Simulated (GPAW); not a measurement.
**Bands by layer and vacuum level of monolayer T-VS2**

Aim: the bands that angle-resolved photoemission would see on monolayer T-VS2, and the vacuum level.

Calculated with GPAW 26.7.0; DFT, PBEsol, PAW datasets of GPAW, plane waves, scalar-relativistic.

## Step 1: The structure

Symmetry: R-3m, No. 166, trigonal system. The conventional cell has a = 3.269 Å, b = 3.269 Å, c = 18.424 Å, α = 90.00°, β = 90.00°, γ = 120.00°. Nearest to V lie 6 S at 2.36 Å. Nearest to S lie 3 V at 2.36 Å. Farther neighbours and most contacts between anions are not listed.

Structure file:

```
V S
1.0
     1.63427    0.94355    6.14134
    -1.63427    0.94355    6.14134
     0.00000   -1.88710    6.14134
V S
1 2
Direct
  0.00000 0.00000 0.00000
  0.25609 0.25609 0.25609
  0.74391 0.74391 0.74391
```

## Step 2: The crystal that the slab is cut from

The crystal itself, as given and without relaxation, is the reference for what the surface changes.

run.py

```python
import json
import numpy as np
from ase import Atoms
from ase.parallel import paropen
from gpaw import GPAW, PW, FermiDirac, Mixer, MixerDif, setup_paths

setup_paths.insert(0, '.')
atoms = Atoms(['V', 'S', 'S'],
              cell=[[1.634275, 0.943549, 6.141342], [-1.634275, 0.943549, 6.141342], [0.0, -1.887098, 6.141342]],
              scaled_positions=[[0.0, 0.0, 0.0], [0.256093, 0.256093, 0.256093], [0.743907, 0.743907, 0.743907]],
              pbc=(True, True, True),
              magmoms=[2.0, 0.0, 0.0])
params = dict(mode=PW(420),
              xc='PBEsol',
              kpts={'size': (8, 8, 8), 'gamma': True},
              occupations=FermiDirac(0.05),
              nbands=-4,
              maxiter=200,
              txt='gs.txt',
              mixer=MixerDif(0.05, 8, 80))
atoms.calc = calc = GPAW(**params)
atoms.get_potential_energy()
ef = calc.get_fermi_level()
nk, ns = len(calc.get_ibz_k_points()), calc.get_number_of_spins()
out = dict(free=atoms.get_potential_energy(force_consistent=True), ef=ef, nel=calc.get_number_of_electrons(), cell=atoms.cell[:], frac=atoms.get_scaled_positions(wrap=False),
           eig=[[calc.get_eigenvalues(k, s) for k in range(nk)] for s in range(ns)], forces=atoms.get_forces(apply_constraint=False), moments=atoms.get_magnetic_moments())
with paropen('out.json', 'w') as f:
    json.dump(out, f, default=lambda a: a.tolist())
```

Command:

```bash
> gpaw-setup -f PBEsol V > setup.log
> gpaw-setup -f PBEsol S > setup.log
> OMP_NUM_THREADS=1 mpirun -n 4 gpaw python run.py > run.log
```

What it wrote:

```text
__  _  _
 | _ |_)|_||  |
 |__||  | ||/\| - 26.7.0

units:  Angstrom and eV
cores:  4
OpenMP: True

Versions:

Paths:

Git-hashes:

OMP_NUM_THREADS: 1

Environment variables:
  GPAW_CPUPY:          False
  GPAW_DEBUG:          False
  GPAW_MPI_BACKEND:    cgpaw
  GPAW_MPI_OPTIONS:    None
  GPAW_NO_C_EXTENSION: False
  GPAW_NO_GPU_MPI:     False
  GPAW_TRACE:          False
  GPAW_USE_GPUS:       False

Input parameters:
  mode=PW(ecut=420.0),
  kpts=MonkhorstPack(size=(8, 8, 8), gamma=True),
  maxiter=200,
  mixer=Pulay(name='pulay', nmaxold=8, beta=0.05, weight=80, sigma=0.015, g_ss=None),
  nbands=-4,
  occupations=Occupations(name='fermi-dirac', width=0.05, fixmagmom=False),
  xc=XC(name='PBEsol')

Diagonalizing LCAO Hamiltonian
Converting LCAO to pw mode

       S

       S

       V

Atoms  # Å, Bohr magnetons
|   | symbol |         x |         y |         z |    initial magnetic moments |
|---|--------|-----------|-----------|-----------|-----------------------------|
| 0 |      V |  0.000000 |  0.000000 |  0.000000 | ( 0.0000,  0.0000,  2.0000) |
| 1 |      S | -0.000000 |  0.000000 |  4.718264 | ( 0.0000,  0.0000,  0.0000) |
| 2 |      S | -0.000000 | -0.000000 | 13.705762 | ( 0.0000,  0.0000,  0.0000) |

Unit cell  # Å
| periodic |         x |         y |        z |  lengths |    angles |
|----------|-----------|-----------|----------|----------|-----------|
|      yes |  1.634275 |  0.943549 | 6.141342 | 6.424735 | 29.472792 |
|      yes | -1.634275 |  0.943549 | 6.141342 | 6.424735 | 29.472792 |
|      yes |  0.000000 | -1.887098 | 6.141342 | 6.424735 | 29.472795 |

Number of symmetries: 4
Symmetry operations  # r_c * U_cc + t_c -> r_c
|   | kind |            matrix            |
|---|------|------------------------------|
| 0 |  E   |  1, 0, 0,  0, 1, 0,  0, 0, 1 |
| 1 |  σ   |  0, 1, 0,  1, 0, 0,  0, 0, 1 |
| 2 |  C2  |  0,-1, 0, -1, 0, 0,  0, 0,-1 |
| 3 |  i   | -1, 0, 0,  0,-1, 0,  0, 0,-1 |

BZ-sampling:
  Number of BZ points: 512
  Number of IBZ points: 150

  Monkhorst-Pack size: [8, 8, 8]
  Monkhorst-Pack shift: [0.0625, 0.0625, 0.0625]

K-points  # in reciprocal-cell coordinates
|     |                                coordinates |     weight |
|-----|--------------------------------------------|------------|
|   0 | (  0.00000000,   0.00000000,   0.00000000) | 0.00195312 |
|   1 | (  0.00000000,   0.00000000,   0.12500000) | 0.00390625 |
|   2 | (  0.00000000,   0.00000000,   0.25000000) | 0.00390625 |
|   3 | (  0.00000000,   0.00000000,   0.37500000) | 0.00390625 |
|   4 | (  0.00000000,   0.00000000,   0.50000000) | 0.00195312 |
|   5 | (  0.12500000,  -0.12500000,   0.00000000) | 0.00390625 |
|   6 | (  0.12500000,  -0.12500000,   0.12500000) | 0.00781250 |
|   7 | (  0.12500000,  -0.12500000,   0.25000000) | 0.00781250 |
|   8 | (  0.12500000,  -0.12500000,   0.37500000) | 0.00781250 |
|   9 | (  0.12500000,  -0.12500000,   0.50000000) | 0.00390625 |
| ... |                                            |            |
| 149 | (  0.50000000,   0.50000000,   0.50000000) | 0.00195312 |

Plane wave coefficients: 1148
Cutoff: 420.0 eV

Spin-components: 2 (collinear spins)
Bands:           17
Projectors:      16
Spin-degeneracy: 1
Datatype:        complex128

  Storage: CPU
  Wave functions: 90_820_800 bytes (22_705_200 per core)
  Projectors: 61_437_600 bytes (15_359_400 per core)

Parallelization:
  kpt:    4
  domain: 1
  band:   1

Density:
  Valence electrons: 25.0
  Components: 2
  Grid points: [32 32 32]
  Charge: 0.0  # |e|

Potential:
  Grid points: [32 32 32]

species:
  V:
    name:    Vanadium
    Z:       23.0
    valence: 13
    core:    10
    charge:  0.0  # [|e|]
    compensation charges:
      type: gauss
      rc: 0.37  # [Å]
      lmax: 2
    cutoffs:
      filter: 2.14  # [Å]
      core: 0.96  # [Å]
    projectors
    | kind |    occ | energy [eV] | rcut [Å] |
    |------|--------|-------------|----------|
    |   3s |  2.000 |     -70.022 |    1.254 |
    |   4s |  2.000 |      -4.715 |    1.254 |
    |   3p |  6.000 |     -43.949 |    1.281 |
    |   4p |  0.000 |      -1.426 |    1.281 |
    |   3d |  3.000 |      -5.183 |    1.169 |
    |    d |        |      22.028 |    1.169 |

    Using partial waves for V as LCAO basis

  S:
    name:    Sulfur
    Z:       16.0
    valence: 6
    core:    10
    charge:  0.0  # [|e|]
    compensation charges:
      type: gauss
      rc: 0.24  # [Å]
      lmax: 2
    cutoffs:
      filter: 1.77  # [Å]
      core: 1.66  # [Å]
    projectors
    | kind |    occ | energy [eV] | rcut [Å] |
    |------|--------|-------------|----------|
    |   3s |  2.000 |     -17.192 |    0.974 |
    |   3p |  4.000 |      -6.978 |    0.979 |
    |    s |        |      10.020 |    0.974 |
    |    p |        |      20.234 |    0.979 |
    |    d |        |       0.000 |    0.900 |

    Using partial waves for S as LCAO basis

Reference energy: -47473.137201  # eV

eigensolver:
  PPCG
  Converge bands: occupied
  niter=2

density mixing:
  Pulay-Mixer
  Linear mixing parameters: 0.05
  Old densities: 8
  Fourier metric: weight=80, sigma=0.015

occupation numbers:
  Fermi-Dirac:
    width: 0.0500  # eV

poisson solver:
  ecut: 3360.0  # eV

xc functional:
  name: PBEsol with 2 nearest neighbor stencil

Initialization done in: 5.218 s

convergence criteria:
- Maximum [total energy] change in last 3 cyles: 0.0005 eV / valence electron
- Maximum integral of absolute [dens]ity change: 0.0001 electrons / valence electron
- Maximum integral of absolute [eigenst]ate change: 4e-08 eV^2 / valence electron
maximum number of iterations: 200

SCF iterations
|iter     |     time |      energy | eigst |  dens |  magmom |
|---------|----------|-------------|-------|-------|---------|
|iter:   1|       0s |  -20.735885 | +0.40 |       |  +2.0016|
|iter:   2|       5s |  -20.655087 | -1.01 | -0.95 |  +1.9486|
|iter:   3|      10s |  -20.479350 | -1.77 | -1.00 |  +1.7986|
|iter:   4|      15s |  -20.429778 | -1.58 | -1.13 |  +1.6385|
|iter:   5|      19s |  -20.442215 | -1.83 | -1.21 |  +1.3924|
|iter:   6|      24s |  -20.467845 | -2.30 | -1.39 |  +1.1048|
|iter:   7|      29s |  -20.479816 | -2.78 | -1.68 |  +0.9189|
|iter:   8|      34s |  -20.485510 | -3.56 | -1.92 |  +0.8373|
|iter:   9|      39s |  -20.491537c| -3.53 | -2.05 |  +0.7303|
|iter:  10|      43s |  -20.494873c| -3.77 | -2.15 |  +0.6885|
|iter:  11|      48s |  -20.497362c| -3.63 | -2.28 |  +0.6242|
|iter:  12|      53s |  -20.497869c| -4.25 | -2.62 |  +0.6156|
|iter:  13|      58s |  -20.497954c| -5.17 | -2.81 |  +0.6212|
|iter:  14|      63s |  -20.497975c| -5.61 | -3.09 |  +0.6180|
|iter:  15|      67s |  -20.497975c| -6.45 | -3.32 |  +0.6210|
|iter:  16|      72s |  -20.498003c| -5.30 | -3.38 |  +0.6191|
|iter:  17|      77s |  -20.498002c| -7.15 | -3.92 |  +0.6197|
|iter:  18|      81s |  -20.498002c| -7.69c| -3.96 |  +0.6200|
|iter:  19|      84s |  -20.498002c| -8.19c| -4.02c|  +0.6201|

Converged in 19 steps
SCF loop duration: 88.129 s (4.638 s/step)
Energy contributions relative to reference atoms: (reference = -47473.137201)

Energy contributions:
  Kinetic:           4.426925
  Coulomb:          -7.708598
  Zero:              0.214013
  External:          0.000000
  Xc:              -17.425706
  Entropy:          -0.009272
  Spinorbit:         0.000000
  ----------------------------
  Free energy:     -20.502639
  Extrapolated:    -20.498002

dipole moment: (-0.000000, 0.000000, -44.889606)  # |e|*Ang

Total magnetic moment: (0.000000, 0.000000, 0.620137)

Local magnetic moments
|        x |        y |         z |
|----------|----------|-----------|
| 0.000000 | 0.000000 |  0.592864 |  # V    0
| 0.000000 | 0.000000 | -0.024088 |  # S    1
| 0.000000 | 0.000000 | -0.024088 |  # S    2

Fermi level: 5.587
Eigenvalues  # (at kpt = [0.000, 0.000, 0.000])
| band index |      eig [eV] | occ [0-1] |      eig [eV] | occ [0-1] |
|------------|---------------|-----------|---------------|-----------|
|          0 |       -59.378 |     1.000 |       -58.764 |     1.000 |
|        ... |               |           |               |           |
|          4 |        -8.735 |     1.000 |        -8.729 |     1.000 |
|          5 |        -7.213 |     1.000 |        -7.232 |     1.000 |
|          6 |        -0.177 |     1.000 |        -0.073 |     1.000 |
|          7 |         2.471 |     1.000 |         2.648 |     1.000 |
|          8 |         2.472 |     1.000 |         2.648 |     1.000 |
|          9 |         4.698 |     1.000 |         4.700 |     1.000 |
|         10 |         5.031 |     1.000 |         5.648 |     0.229 |
|         11 |         5.032 |     1.000 |         5.648 |     0.227 |
|         12 |         5.404 |     0.975 |         5.752 |     0.036 |
|         13 |         5.792 |     0.016 |         5.752 |     0.036 |
|         14 |         5.792 |     0.016 |         5.965 |     0.001 |
|         15 |         8.739 |     0.000 |         8.900 |     0.000 |
|         16 |         8.739 |     0.000 |         8.900 |     0.000 |

No gap
No difference between direct/indirect transitions

Forces  # eV/Ang
|       x |        y |        z |
|---------|----------|----------|
| 0.00000 |  0.00000 |  0.00000 |  # V    0
| 0.00000 |  0.00011 | -0.01409 |  # S    1
| 0.00000 | -0.00011 |  0.01409 |  # S    2

Force computation time: 0.186  # s
```

Run time: 95 s. Hardware: 4 MPI ranks of Arm Neoverse V1, shared host.

Numbers from this step:

```yaml
free_energy: -20.50 eV
fermi_energy: 5.587 eV
site_moments: 0.593, -0.024, -0.024 μB
absolute_magnetization: 0.6410 μB
```

[end of part 1 of 4]

[Logs are printed without paths, hosts, clocks, repeated set-up lines and the standing remarks that a program may print on its own settings, such as how far it seeks lower states.]

[Hosts, paths, dates, database ids (printed as entryN), source tags and the programs' standing remarks are cut or masked in the printed files.]

[Maps of the electrostatic potential energy from the unnamed code leave out the sawtooth potential of an applied field or a dipole correction, so their vacuum need not be flat; work functions include it.]
